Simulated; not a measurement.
# NaHF2: complex band structure, part 2 of 2

How good a tunnel barrier is NaHF2, and along which direction does it leak most?

PBE DFT, plane waves, PAW files (the session's first sound run).

So far, gap on the k-mesh (eV): step 2 (band edges, PBE) 6.48; step 3 (complex bands, plane (100), k-mesh 7×9×9, PBE) 6.49; step 5 (complex bands, plane (010), k-mesh 7×8×8, PBE) 6.48; step 7 (band edges at another level, PBEsol) 6.41; step 8 (complex bands at another level, PBEsol) 6.43.

**9. A repeat with changed settings: output.transmission.temperature = 150.0**

This step: PBE DFT, plane waves, PAW files; complex bands by layer matching along the plane's normal; changed: output.transmission.temperature = 150.0.

This run repeats an earlier one, its twin (the complex run, plane (100)), with one setting changed (output.transmission.temperature; files written aside). It is meant to test how the leads' temperature enters. Where the input is shown as a difference, that is against the step before, not the twin.

input.yaml reads:

```yaml
crystal:
  lattice:
    - [3.2442197669, 0.0, 0.0]
    - [0.0, 5.723348, 0.0]
    - [0.4034374489, 2.861674, 2.5017694444]
  atoms:
    - { symbol: Na, position: [0.5, 0.737248, 0.0] }
    - { symbol: H, position: [0.0, 0.098317, 0.0] }
    - { symbol: F, position: [0.10938, 0.876859, 0.406615] }
    - { symbol: F, position: [0.89062, 0.283474, 0.593385] }
kpoints:
  mp_grid: { grid: [7, 9, 9] }
scf:
  occupations: { method: fixed }
hamiltonian:
  xc: pbe
output:
  eigenvalues: true
  transmission:
    leads: [[0, 0]]
    kpoints: [[0.0, 0.0], [0.5, 0.0]]
    e_range: [-1.0, 7.48]
    de: 0.17
    temperature: 150.0
```

Started as:

```
> dft run input.yaml --threads 2 --pin off --max-ram 4096MiB --backend cpu --events-out ev --progress --plain --runs-dir out
```

It took 17 s on 2 threads of Intel Xeon 6975P-C (Granite Rapids), shared host; peak memory 0.47 GiB; 31 s of CPU time.

Numbers from this step:

- free energy: -3122.1909 eV
- Fermi energy: -1.093 eV
- gap on the k-mesh: 6.493 eV
- level to which the leads are filled: 3.246 eV from the Fermi level
- decay constant at the filling level, zone centre: 0.5351 Å⁻¹
- decay constant at the filling level, slowest listed point: 0.5351 Å⁻¹

K parallel (0, 0); values up to 1.5 1/Å, a degenerate pair printed once or twice; energies at which all values exceed this have no row. Im kz of the slowest decaying states against energy, zero at the highest filled level on the SCF mesh:

| energy (eV) | decay 1 (Å⁻¹) | decay 2 (Å⁻¹) | decay 3 (Å⁻¹) | decay 4 (Å⁻¹) |
| --- | --- | --- | --- | --- |
| -1.00 | 0.986 | 1.08 | 1.08 | 1.45 |
| -0.66 | 0.0551 | 0.292 | 0.602 | 0.836 |
| -0.32 | 0.228 | 0.319 | 0.659 | 0.846 |
| 0.02 | 0.113 | 0.341 | 0.415 | 0.839 |
| 0.36 | 0.406 | 0.481 | 0.670 | 0.867 |
| 0.70 | 0.450 | 0.531 | 0.872 | 0.900 |
| 1.04 | 0.483 | 0.570 | 0.931 | 1.00 |
| 1.38 | 0.506 | 0.602 | 0.958 | 1.09 |
| 1.72 | 0.523 | 0.627 | 0.982 | 1.17 |
| 2.06 | 0.534 | 0.648 | 1.00 | 1.22 |
| 2.40 | 0.540 | 0.665 | 1.02 | 1.27 |
| 2.74 | 0.541 | 0.679 | 1.04 | 1.27 |
| 3.08 | 0.538 | 0.689 | 1.05 | 1.27 |
| 3.25 | 0.535 | 0.694 | 1.06 | 1.27 |
| 3.59 | 0.525 | 0.700 | 1.07 | 1.27 |
| 3.93 | 0.511 | 0.705 | 1.07 | 1.26 |
| 4.27 | 0.491 | 0.707 | 1.08 | 1.26 |
| 4.61 | 0.466 | 0.707 | 1.09 | 1.25 |
| 4.95 | 0.434 | 0.706 | 1.09 | 1.24 |
| 5.29 | 0.394 | 0.702 | 1.10 | 1.23 |
| 5.63 | 0.342 | 0.696 | 1.10 | 1.23 |
| 5.97 | 0.273 | 0.688 | 1.10 | 1.22 |
| 6.31 | 0.165 | 0.679 | 1.11 | 1.21 |
| 6.65 | 0.667 | 1.11 | 1.20 | 1.31 |
| 6.99 | 0.653 | 1.11 | 1.19 | 1.30 |
| 7.33 | 0.637 | 1.11 | 1.18 | 1.29 |

K parallel (0.5, 0); values up to 1.5 1/Å, a degenerate pair printed once or twice; energies at which all values exceed this have no row. The Im kz of the slowest decaying states by energy, zero at the highest filled level on the SCF mesh:

| energy (eV) | decay 1 (Å⁻¹) | decay 2 (Å⁻¹) | decay 3 (Å⁻¹) | decay 4 (Å⁻¹) |
| --- | --- | --- | --- | --- |
| -1.00 | 0.0791 | 0.288 | 1.24 | - |
| -0.66 | 0.0326 | 0.0557 | 0.201 | 0.216 |
| -0.15 | 0.395 | 0.408 | 0.970 | 1.47 |
| 0.02 | 0.472 | 0.474 | 0.523 | 0.963 |
| 0.19 | 0.521 | 0.530 | 0.798 | 0.969 |
| 0.70 | 0.626 | 0.648 | 1.01 | 1.26 |
| 1.04 | 0.676 | 0.702 | 1.04 | 1.31 |
| 1.55 | 0.734 | 0.763 | 1.08 | 1.35 |
| 1.89 | 0.765 | 0.795 | 1.10 | 1.37 |
| 2.40 | 0.803 | 0.834 | 1.12 | 1.39 |
| 2.74 | 0.825 | 0.855 | 1.14 | 1.39 |
| 3.08 | 0.843 | 0.873 | 1.15 | 1.40 |
| 3.59 | 0.867 | 0.895 | 1.16 | 1.39 |
| 3.93 | 0.856 | 0.880 | 0.958 | 1.17 |
| 4.44 | 0.833 | 0.898 | 1.01 | 1.18 |
| 4.78 | 0.821 | 0.908 | 1.04 | 1.19 |
| 5.29 | 0.801 | 0.922 | 1.08 | 1.19 |
| 5.63 | 0.787 | 0.931 | 1.11 | 1.19 |
| 6.14 | 0.763 | 0.944 | 1.15 | 1.19 |
| 6.48 | 0.744 | 0.953 | 1.18 | 1.19 |
| 6.99 | 0.712 | 0.967 | 1.20 | 1.21 |
| 7.33 | 0.688 | 0.978 | 1.20 | 1.23 |

The temperature enters the conductance and not T(E) itself. No conductance was computed here for it to change.

**10. A repeat with changed settings**

This step: PBE DFT, plane waves, PAW files; complex bands by layer matching along the plane's normal; changed: output.transmission.e_range = [-0.1, 0.1], output.transmission.de = 0.1.

This run repeats an earlier one, its twin (the complex run, plane (100)), with two settings changed (output.transmission.e_range, output.transmission.de; files written aside). It is meant to test what the energy window and step decide. Where the input is shown as a difference, that is against the step before, not the twin.

input.yaml, as its differences from that of step 9:

```diff
@@ -21,4 +21,3 @@
     kpoints: [[0.0, 0.0], [0.5, 0.0]]
-    e_range: [-1.0, 7.48]
-    de: 0.17
-    temperature: 150.0
+    e_range: [-0.1, 0.1]
+    de: 0.1
```

Wall time 7.9 s (2 threads); peak memory 0.41 GiB; 14 s of CPU time.

K parallel (0, 0); values up to 1.5 1/Å, a degenerate pair printed once or twice; energies at which all values exceed this have no row. Table of Im kz of the slowest decaying states by energy, zero at the highest filled level on the SCF mesh:

| energy (eV) | decay 1 (Å⁻¹) | decay 2 (Å⁻¹) | decay 3 (Å⁻¹) | decay 4 (Å⁻¹) |
| --- | --- | --- | --- | --- |
| -0.1000 | 0.309 | 0.384 | 0.834 | 0.981 |
| 0.0000 | 0.336 | 0.410 | 0.838 | 1.06 |
| 0.1000 | 0.359 | 0.361 | 0.433 | 0.844 |

K parallel (0, 0). Table of Re kz of states that move upwards, channel 1 by energy, zero at the highest filled level on the SCF mesh:

| energy (eV) | Re kz of states that move upwards, channel 1 (Å⁻¹) |
| --- | --- |
| -0.1000 | 0.821 |
| 0.0000 | 1.12 |
| 0.1000 | - |

K parallel (0.5, 0); values up to 1.5 1/Å, a degenerate pair printed once or twice; energies at which all values exceed this have no row. Im kz of the slowest decaying states against energy, zero at the highest filled level on the SCF mesh:

| energy (eV) | decay 1 (Å⁻¹) | decay 2 (Å⁻¹) | decay 3 (Å⁻¹) | decay 4 (Å⁻¹) |
| --- | --- | --- | --- | --- |
| -0.1000 | 0.421 | 0.430 | 0.966 | 1.46 |
| 0.0000 | 0.464 | 0.468 | 0.477 | 0.963 |
| 0.1000 | 0.497 | 0.501 | 0.672 | 0.965 |

**11. Summary of results**

```yaml
band_gap: 6.48 eV
least_decay_constant_at_mid_gap_normal_to_100: 0.535 Å⁻¹
least_decay_constant_at_mid_gap_normal_to_010: 0.570 Å⁻¹
least_decay_constant_on_a_mesh_normal_to_100: 0.535 Å⁻¹
least_decay_constant_on_a_mesh_normal_to_010: 0.569 Å⁻¹
least_decay_constant_pbesol: 0.531 Å⁻¹
```

**Reading.** With PBE, the slowest decay at the wavevectors tried is κ = 0.535 Å⁻¹, normal to (100). Through such a film the transmission near mid-gap falls as exp(−2κd), a factor of ten every 2.2 Å. The directions tried decay at nearly the same rate. A free electron under a barrier of half the gap would need a mass of 0.34 mₑ to decay at this rate. With PBEsol the gap goes from 6.48 to 6.41 eV and the decay constant, over the first 2 listed wavevectors, from 0.535 to 0.531 Å⁻¹. A semilocal functional narrows gaps, so real decay constants are likely larger.

[Logs are printed without paths, hosts, clocks, repeated set-up lines and the standing remarks that a program may print on its own settings, such as how far it seeks lower states.]

[Hosts, paths, dates, database ids (printed as entryN), source tags and the programs' standing remarks are cut or masked in the printed files.]
